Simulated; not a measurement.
# I4/m (COD entry) Ti5Te4, size series (36 atoms): a short ab initio trajectory, part 2 of 4

Aim: follow I4/m (COD entry) Ti5Te4, size series (36 atoms) for a short time with forces from DFT, then look at structure and electrons in the last frame.

Kohn-Sham DFT, PBE, PAW (set soft_2), plane waves.

The cell: 20 Ti and 16 Te. The main run has no spin polarisation. No spin–orbit coupling is included.

So far. Step 2 (Single point at the start): The r.m.s. force component of 0.47 eV/Å and the pressure of 1.6 GPa set the starting point.

### Step 3. Dynamics at 600 K

A Nosé–Hoover thermostat steers the temperature while disturbing the dynamics little. The time step is 2.0 fs.

input.yaml

```yaml
crystal:
  lattice:
    - [10.164, 0.0, 0.0]
    - [0.0, 10.164, 0.0]
    - [0.0, 0.0, 7.544]
  atoms:
    [... the 36 atom lines of step 2 ...]
kpoints:
  mp_grid: { grid: [1, 1, 1] }
hamiltonian:
  xc: pbe
scf:
  occupations: { method: gaussian, width: 0.025 }
output:
  forces: true
  stress: true
md:
  timestep: 2.0
  n_steps: 132
  ensemble: nvt_nose_hoover
  temperature: 600
  initial_velocities: maxwell_boltzmann
  seed: 7292
```

Run with:

```console
$ dft run input.yaml --threads 4 --pin off --max-ram 8192MiB --backend cpu --events-out ev --progress --plain --runs-dir out
```

Numbers of over 12 decimals in the logs are rounded to 6 here.

Log:

```text
Warning: md: disabling space-group detection — thermal motion breaks the input geometry's symmetry, so no spatial operation reduces the k-mesh or symmetrises the density; time reversal is kept, so that k and −k are solved as one point where they differ and the mesh holds both, and exact exchange and, on two spinor components, a DFT+U term hold to it where the run has them: [...]
Warning: output.stress: scf.convergence.dr2_threshold = 3.6e-8 eV (the default of an md: trajectory) is looser than the 3.6e-9 eV advised for a printed stress (1e-10 eV for each atom of the cell: 36). What an SCF threshold leaves in a stress goes as its square root, and in the free energy as the threshold itself, and one threshold admits the most on a small cell: [...]
[...]
Crystal: 36 atoms, lattice volume = 779.347 Å³
Basis set: ecut = 420 eV, 15185 PW (Γ), exchange–correlation on 144×144×108 points (8 copies of the dense FFT grid, shifted against one another)
Bands: 298, of which v1, the nominal top of the filled ones, is band 248 counted from 1 (247 counted from 0)
Symmetry: 1 space group operations
k-points: 1
[...]
SCF iter   1: F=—  HF=-161694.414138 eV  |F-HF|=—  |Δ(HF+E_count)|=         —  Δρ=1.35e-2  dr2=2.90e0  ethr=1.77e-3  ⟨swp⟩=7.0  Hψ=1153  notcnv=0  defer=21
[...]
SCF iter  17: F=-161694.131019 eV  HF=-161694.131019 eV  |F-HF|=1.51e-8  |Δ(HF+E_count)|=   1.43e-9  Δρ=9.55e-7  dr2=1.72e-8  ethr=7.26e-12  ⟨swp⟩=4.0  Hψ=654  notcnv=0
SCF 1 converged in 17 iterations: F = -161694.131019 eV  dr2 = 1.72e-8
[...]
md step     0: t =     0.00 fs  T =   600.0 K  F+E_penalty+E_count = -161694.13101872 eV  E_kin = 2.714460 eV  conserved = -161691.41655875 eV  P_inst = 1.9561 GPa  (17 SCF iters)
[... from here on, the SCF cycles and remarks between the steps are left out ...]
md step     1: t =     2.00 fs  T =   599.7 K  F+E_penalty+E_count = -161694.12984103 eV  E_kin = 2.713273 eV  conserved = -161691.41656863 eV  P_inst = 1.9624 GPa  (13 SCF iters)
md step     2: t =     4.00 fs  T =   597.3 K  F+E_penalty+E_count = -161694.11875611 eV  E_kin = 2.702197 eV  conserved = -161691.41656106 eV  P_inst = 1.9732 GPa  (13 SCF iters)
md step     3: t =     6.00 fs  T =   592.7 K  F+E_penalty+E_count = -161694.09786119 eV  E_kin = 2.681345 eV  conserved = -161691.41653156 eV  P_inst = 1.9883 GPa  (14 SCF iters)
md step     4: t =     8.00 fs  T =   586.0 K  F+E_penalty+E_count = -161694.06756847 eV  E_kin = 2.651144 eV  conserved = -161691.41647935 eV  P_inst = 2.0075 GPa  (14 SCF iters)
md step     5: t =    10.00 fs  T =   577.4 K  F+E_penalty+E_count = -161694.02859001 eV  E_kin = 2.612309 eV  conserved = -161691.41642454 eV  P_inst = 2.0306 GPa  (8 SCF iters)
md step     6: t =    12.00 fs  T =   567.1 K  F+E_penalty+E_count = -161693.98173224 eV  E_kin = 2.565657 eV  conserved = -161691.41638549 eV  P_inst = 2.0571 GPa  (8 SCF iters)
md step     7: t =    14.00 fs  T =   555.2 K  F+E_penalty+E_count = -161693.92768922 eV  E_kin = 2.511912 eV  conserved = -161691.41636240 eV  P_inst = 2.0865 GPa  (7 SCF iters)
md step     8: t =    16.00 fs  T =   541.9 K  F+E_penalty+E_count = -161693.86702352 eV  E_kin = 2.451685 eV  conserved = -161691.41634259 eV  P_inst = 2.1180 GPa  (6 SCF iters)
md step     9: t =    18.00 fs  T =   527.3 K  F+E_penalty+E_count = -161693.80030868 eV  E_kin = 2.385603 eV  conserved = -161691.41630718 eV  P_inst = 2.1513 GPa  (6 SCF iters)
md step    10: t =    20.00 fs  T =   511.6 K  F+E_penalty+E_count = -161693.72833430 eV  E_kin = 2.314499 eV  conserved = -161691.41624838 eV  P_inst = 2.1861 GPa  (13 SCF iters)
md step    11: t =    22.00 fs  T =   495.0 K  F+E_penalty+E_count = -161693.65220340 eV  E_kin = 2.239506 eV  conserved = -161691.41616852 eV  P_inst = 2.2215 GPa  (6 SCF iters)
md step    12: t =    24.00 fs  T =   477.9 K  F+E_penalty+E_count = -161693.57330384 eV  E_kin = 2.162038 eV  conserved = -161691.41607245 eV  P_inst = 2.2569 GPa  (5 SCF iters)
md step    13: t =    26.00 fs  T =   460.6 K  F+E_penalty+E_count = -161693.49323791 eV  E_kin = 2.083719 eV  conserved = -161691.41596677 eV  P_inst = 2.2914 GPa  (4 SCF iters)
md step    14: t =    28.00 fs  T =   443.5 K  F+E_penalty+E_count = -161693.41373826 eV  E_kin = 2.006298 eV  conserved = -161691.41585770 eV  P_inst = 2.3240 GPa  (4 SCF iters)
md step    15: t =    30.00 fs  T =   426.9 K  F+E_penalty+E_count = -161693.33656889 eV  E_kin = 1.931554 eV  conserved = -161691.41575168 eV  P_inst = 2.3540 GPa  (4 SCF iters)
md step    16: t =    32.00 fs  T =   411.4 K  F+E_penalty+E_count = -161693.26341849 eV  E_kin = 1.861186 eV  conserved = -161691.41565552 eV  P_inst = 2.3804 GPa  (5 SCF iters)
md step    17: t =    34.00 fs  T =   397.1 K  F+E_penalty+E_count = -161693.19579588 eV  E_kin = 1.796712 eV  conserved = -161691.41557530 eV  P_inst = 2.4027 GPa  (4 SCF iters)
md step    18: t =    36.00 fs  T =   384.5 K  F+E_penalty+E_count = -161693.13493738 eV  E_kin = 1.739377 eV  conserved = -161691.41551671 eV  P_inst = 2.4203 GPa  (4 SCF iters)
md step    19: t =    38.00 fs  T =   373.6 K  F+E_penalty+E_count = -161693.08173368 eV  E_kin = 1.690087 eV  conserved = -161691.41548350 eV  P_inst = 2.4328 GPa  (4 SCF iters)
md step    20: t =    40.00 fs  T =   364.6 K  F+E_penalty+E_count = -161693.03668296 eV  E_kin = 1.649355 eV  conserved = -161691.41547612 eV  P_inst = 2.4401 GPa  (12 SCF iters)
md step    21: t =    42.00 fs  T =   357.5 K  F+E_penalty+E_count = -161692.99987285 eV  E_kin = 1.617293 eV  conserved = -161691.41549342 eV  P_inst = 2.4422 GPa  (5 SCF iters)
md step    22: t =    44.00 fs  T =   352.3 K  F+E_penalty+E_count = -161692.97099193 eV  E_kin = 1.593615 eV  conserved = -161691.41553295 eV  P_inst = 2.4392 GPa  (5 SCF iters)
md step    23: t =    46.00 fs  T =   348.7 K  F+E_penalty+E_count = -161692.94937290 eV  E_kin = 1.577685 eV  conserved = -161691.41559053 eV  P_inst = 2.4315 GPa  (4 SCF iters)
[...]
md step   125: t =   250.00 fs  T =   570.2 K  F+E_penalty+E_count = -161692.63402200 eV  E_kin = 2.579478 eV  conserved = -161691.41515612 eV  P_inst = 3.1723 GPa  (3 SCF iters)
md step   126: t =   252.00 fs  T =   577.5 K  F+E_penalty+E_count = -161692.65360356 eV  E_kin = 2.612691 eV  conserved = -161691.41513419 eV  P_inst = 3.1977 GPa  (3 SCF iters)
md step   127: t =   254.00 fs  T =   585.4 K  F+E_penalty+E_count = -161692.67534246 eV  E_kin = 2.648203 eV  conserved = -161691.41511973 eV  P_inst = 3.2193 GPa  (3 SCF iters)
md step   128: t =   256.00 fs  T =   593.7 K  F+E_penalty+E_count = -161692.69940772 eV  E_kin = 2.686164 eV  conserved = -161691.41511448 eV  P_inst = 3.2367 GPa  (3 SCF iters)
md step   129: t =   258.00 fs  T =   602.7 K  F+E_penalty+E_count = -161692.72581512 eV  E_kin = 2.726569 eV  conserved = -161691.41511977 eV  P_inst = 3.2499 GPa  (3 SCF iters)
md step   130: t =   260.00 fs  T =   612.1 K  F+E_penalty+E_count = -161692.75440020 eV  E_kin = 2.769231 eV  conserved = -161691.41513855 eV  P_inst = 3.2589 GPa  (7 SCF iters)
md step   131: t =   262.00 fs  T =   621.9 K  F+E_penalty+E_count = -161692.78480355 eV  E_kin = 2.813764 eV  conserved = -161691.41516894 eV  P_inst = 3.2636 GPa  (4 SCF iters)
md step   132: t =   264.00 fs  T =   632.1 K  F+E_penalty+E_count = -161692.81646792 eV  E_kin = 2.859581 eV  conserved = -161691.41520868 eV  P_inst = 3.2644 GPa  (7 SCF iters)
NSCF: frozen V_eff on 1 k-points
the band table was solved once a step of the walk had ended and its energy, with any forces and stress, was formed, with the checks that follow a solve (961 applications of the Hamiltonian). They found nothing against the state; the energy, forces and stress were not computed again (output.eigenvalues in the input reference)
SCF converged after 7 iterations
Free energy (F): -161692.816468 eV
[...]
Internal energy: -161692.813871 eV  (E = F + TS)
E sigma→0 (E₀):  -161692.815169 eV
Entropy (-TS):   -0.002597 eV (-0.072 meV/atom)
Fermi energy:    12.895197 eV
[...]
--- Forces (eV/Å), atoms counted from 1 ---
  atom   1  Ti    -1.82028972    -1.19699027     0.05053287
  atom   2  Ti    -0.67792689     0.73890389     0.05837182
  atom   3  Ti    -0.86603936    -1.13318299     0.15880675
  atom   4  Ti     0.87393479    -0.04859245    -0.16800911
  atom   5  Ti     0.08883144    -0.16677549     0.15548313
  atom   6  Ti     0.21130026     0.50984513    -1.04102414
  atom   7  Ti     0.46814241     0.25878309     0.33296110
  atom   8  Ti     0.29285833    -0.95466110    -0.32583337
  atom   9  Ti    -0.04344675     0.36792124    -0.57713509
  atom  10  Ti     0.29032638     1.44711622     0.32047595
  atom  11  Te    -0.38783307     0.08144191    -0.24142071
  atom  12  Te    -1.30887094     0.21310886     0.92248068
  atom  13  Te     1.29979683     1.30899645    -0.33432658
  atom  14  Te     0.06170991    -0.25400227    -0.64072138
[...]
atom  35  Te    -0.42939867    -0.50660684     0.90610032
  atom  36  Te     0.13313022    -0.50819629    -0.77810211
  max |Σ_I F_I| component: 1.63e-5 eV/Å
--- Stress (GPa, compression-positive) ---
        1.417277       0.402791       0.338037
        0.402791       1.050282       1.234606
        0.338037       1.234606       6.116202
  P = ⅓ Tr σ = 2.8613 GPa (28.613 kbar)
--- Band table (eV) ---
[...]
--- MD trajectory: 132 steps, t = 0.0 → 264.0 fs ---
  final state: T = 632.1 K   F+E_penalty+E_count = -161692.81646792 eV   E_kin = 2.859581 eV
  conserved energy: peak-to-peak 1.582e-3 eV (4.395e-5 eV/atom) over 264.0 fs
```

The job ended after 8.6 min (4 threads of Arm Neoverse V2, shared host; peak memory 1.1 GiB; 32 min of CPU time).

The program notes that the SCF threshold is loose for the stress and it switched symmetry off.

Rows from the run:

| time (fs) | T (K) | potential (meV/atom) | conserved (meV/atom) |
| --- | --- | --- | --- |
| 0.0 | 600 | 0.0 | 0.00 |
| 18.0 | 527 | 9.2 | 0.01 |
| 36.0 | 384 | 27.7 | 0.03 |
| 52.0 | 346 | 33.7 | 0.02 |
| 70.0 | 365 | 34.0 | 0.02 |
| 88.0 | 424 | 30.7 | 0.03 |
| 106.0 | 504 | 25.9 | 0.01 |
| 124.0 | 488 | 32.6 | 0.03 |
| 140.0 | 479 | 36.7 | 0.04 |
| 158.0 | 531 | 33.0 | 0.03 |
| 176.0 | 550 | 33.2 | 0.03 |
| 194.0 | 543 | 36.5 | 0.03 |
| 212.0 | 515 | 42.5 | 0.04 |
| 228.0 | 510 | 45.3 | 0.04 |
| 246.0 | 557 | 42.5 | 0.04 |
| 264.0 | 632 | 36.5 | 0.04 |

Mean square displacement from the first frame to the last: Ti 0.046 Å², Te 0.024 Å².

Positions (Å) and forces (eV/Å) at 264.0 fs:

```xyz
36
Lattice="10.164 0.000 0.000 0.000 10.164 0.000 0.000 0.000 7.544" Properties=species:S:1:pos:R:3:forces:R:3 pbc="T T T"
Ti   10.266    0.071    7.739   -1.820   -1.197    0.051
Ti    5.095    5.019    2.073   -0.678    0.739    0.058
Ti    3.386    6.460    7.437   -0.866   -1.133    0.159
Ti    6.791    3.907    7.467    0.874   -0.049   -0.168
Ti    3.874    3.239    7.472    0.089   -0.167    0.155
Ti    6.227    6.791    0.007    0.211    0.510   -1.041
Ti    8.209    1.364    1.800    0.468    0.259    0.333
Ti    1.870    8.940    1.931    0.293   -0.955   -0.326
Ti    8.901    8.119    1.946   -0.043    0.368   -0.577
Ti    1.198    1.803    1.768    0.290    1.447    0.321
Te    0.706    7.262    7.647   -0.388    0.081   -0.241
Te    9.652    2.882    7.380   -1.309    0.213    0.922
Te    2.836    0.481    0.057    1.300    1.309   -0.334
Te    7.377    9.553    0.070    0.062   -0.254   -0.641
Te    5.607    2.263    1.835   -0.106   -0.400    0.568
Te    4.437    7.865    1.809    0.752    0.430    1.179
Te    7.869    5.569    1.801    0.842    0.367    0.054
Te    2.309    4.449    2.067   -0.024   -0.337   -1.256
Ti   -0.035   10.182    3.304   -0.390    0.001    0.933
Ti    5.184    5.000    5.495   -0.588    0.972   -0.152
Ti    3.154    6.318    3.733    0.371    0.334    0.739
Ti    7.007    3.852    3.673   -0.132   -0.516    0.787
Ti    3.776    2.990    3.954   -0.122    1.183   -0.510
Ti    6.407    6.886    3.745   -0.436    0.633   -0.510
Ti    8.358    1.202    5.514    0.134   -0.108    0.991
Ti    1.728    9.146    5.764   -0.101   -1.531   -0.543
Ti    9.076    8.237    5.787   -0.812    1.315   -0.062
Ti    0.992    1.556    5.681    0.993    0.780   -0.495
Te    0.595    7.403    3.915    0.247   -0.299   -0.973
Te    9.604    2.953    3.725    0.073   -0.704   -0.191
Te    2.710    0.569    3.749    0.571   -0.133    0.168
Te    7.382    9.623    3.707   -0.200   -0.799    0.187
Te    5.704    2.218    5.606    0.281   -0.661    0.090
Te    4.465    8.091    5.501    0.460   -0.686    0.198
Te    8.052    5.698    5.560   -0.429   -0.507    0.906
Te    2.273    4.585    5.773    0.133   -0.508   -0.778
```

Mean square displacement against time lag:

| time lag (fs) | Te (Å²) | Ti (Å²) |
| --- | --- | --- |
| 2.0 | 3.8e-5 | 9.9e-5 |
| 6.0 | 3.4e-4 | 8.8e-4 |
| 12.0 | 0.00135 | 0.00346 |
| 18.0 | 0.00299 | 0.00758 |
| 28.0 | 0.00698 | 0.0171 |
| 34.0 | 0.0100 | 0.0240 |
| 38.0 | 0.0123 | 0.0288 |
| 44.0 | 0.0159 | 0.0362 |
| 50.0 | 0.0199 | 0.0434 |
| 56.0 | 0.0240 | 0.0502 |
| 60.0 | 0.0268 | 0.0543 |
| 72.0 | 0.0354 | 0.0643 |
| 76.0 | 0.0382 | 0.0667 |
| 82.0 | 0.0423 | 0.0693 |
| 88.0 | 0.0462 | 0.0708 |
| 94.0 | 0.0500 | 0.0711 |
| 98.0 | 0.0523 | 0.0709 |
| 104.0 | 0.0556 | 0.0697 |
| 114.0 | 0.0604 | 0.0664 |
| 120.0 | 0.0628 | 0.0638 |
| 126.0 | 0.0649 | 0.0611 |
| 132.0 | 0.0666 | 0.0583 |

Over the second half of 264 fs the temperature averages 534 K, rising from about 501 to 571 K (means over the first and last quarter of that half). The conserved energy stays within 0.044 meV/atom, peak to peak. From first frame to last Ti has the largest mean square displacement, 0.046 Å² at the end; the farthest move is 0.44 Å. The run spans 0.26 ps, too short for its means to be equilibrium values.

### Step 4. Local order late in the run

The g(r) is a mean over the second half.

Density 6.39 g/cm³, 21.65 Å³ an atom.

Mean of 15 frames. Pair distribution functions g(r), in bins of 0.1 Å:

| r (Å) | total | Ti-Ti | Ti-Te | Te-Te |
| --- | --- | --- | --- | --- |
| 2.45 | 0.00 | 0.00 | 0.00 | 0.00 |
| 2.55 | 0.18 | 0.22 | 0.24 | 0.00 |
| 2.65 | 1.35 | 0.67 | 2.32 | 0.00 |
| 2.75 | 4.56 | 1.63 | 8.22 | 0.00 |
| 2.85 | 4.53 | 2.62 | 7.54 | 0.00 |
| 2.95 | 2.76 | 3.78 | 3.22 | 0.00 |
| 3.05 | 1.28 | 2.40 | 1.09 | 0.00 |
| 3.15 | 0.95 | 2.48 | 0.38 | 0.00 |
| 3.25 | 0.85 | 2.37 | 0.23 | 0.00 |
| 3.35 | 0.59 | 1.84 | 0.04 | 0.00 |
| 3.45 | 0.53 | 1.58 | 0.00 | 0.19 |
| 3.55 | 0.72 | 1.28 | 0.00 | 1.63 |
| 3.65 | 1.03 | 0.71 | 0.00 | 4.12 |
| 3.75 | 1.48 | 1.52 | 0.00 | 5.11 |
| 3.85 | 1.14 | 1.12 | 0.00 | 4.01 |
| 3.95 | 0.46 | 0.38 | 0.00 | 1.72 |
| 4.05 | 0.33 | 0.16 | 0.00 | 1.42 |
| 4.15 | 0.56 | 0.34 | 0.12 | 2.02 |
| 4.25 | 0.43 | 0.15 | 0.29 | 1.26 |
| 4.35 | 0.54 | 0.11 | 0.63 | 0.99 |
| 4.45 | 0.81 | 0.20 | 0.70 | 2.01 |
| 4.55 | 0.91 | 0.31 | 1.08 | 1.44 |
| 4.65 | 0.84 | 0.33 | 1.29 | 0.54 |
| 4.75 | 1.00 | 0.76 | 1.40 | 0.37 |
| 4.85 | 1.04 | 1.61 | 1.08 | 0.06 |
| 4.95 | 1.18 | 1.95 | 1.17 | 0.00 |
| 5.05 | 1.32 | 1.56 | 1.71 | 0.00 |
| 5.15 | 1.48 | 1.36 | 2.14 | 0.00 |
| 5.25 | 1.36 | 1.14 | 2.02 | 0.05 |
| 5.35 | 0.99 | 0.62 | 1.49 | 0.30 |
| 5.45 | 0.77 | 0.49 | 0.88 | 0.94 |
| 5.55 | 0.64 | 0.23 | 0.57 | 1.46 |
| 5.65 | 0.88 | 0.34 | 1.01 | 1.43 |
| 5.75 | 1.13 | 0.57 | 1.33 | 1.53 |
| 5.85 | 1.18 | 0.85 | 1.49 | 0.93 |
| 5.95 | 1.21 | 0.79 | 1.66 | 0.76 |
| 6.05 | 1.13 | 1.14 | 1.35 | 0.57 |
| 6.15 | 0.97 | 1.38 | 0.97 | 0.36 |
| 6.25 | 1.18 | 1.92 | 1.06 | 0.32 |
| 6.35 | 1.34 | 1.63 | 1.36 | 0.83 |
| 6.45 | 1.23 | 0.99 | 1.28 | 1.45 |
| 6.55 | 0.88 | 0.55 | 0.85 | 1.47 |
| 6.65 | 0.53 | 0.25 | 0.53 | 0.97 |
| 6.75 | 0.57 | 0.19 | 0.66 | 0.97 |

(Continued in part 3 of 4.)

[Logs are printed without paths, hosts, clocks, repeated set-up lines and the standing remarks that a program may print on its own settings, such as how far it seeks lower states.]

[Hosts, paths, dates, database ids (printed as entryN), source tags and the programs' standing remarks are cut or masked in the printed files.]
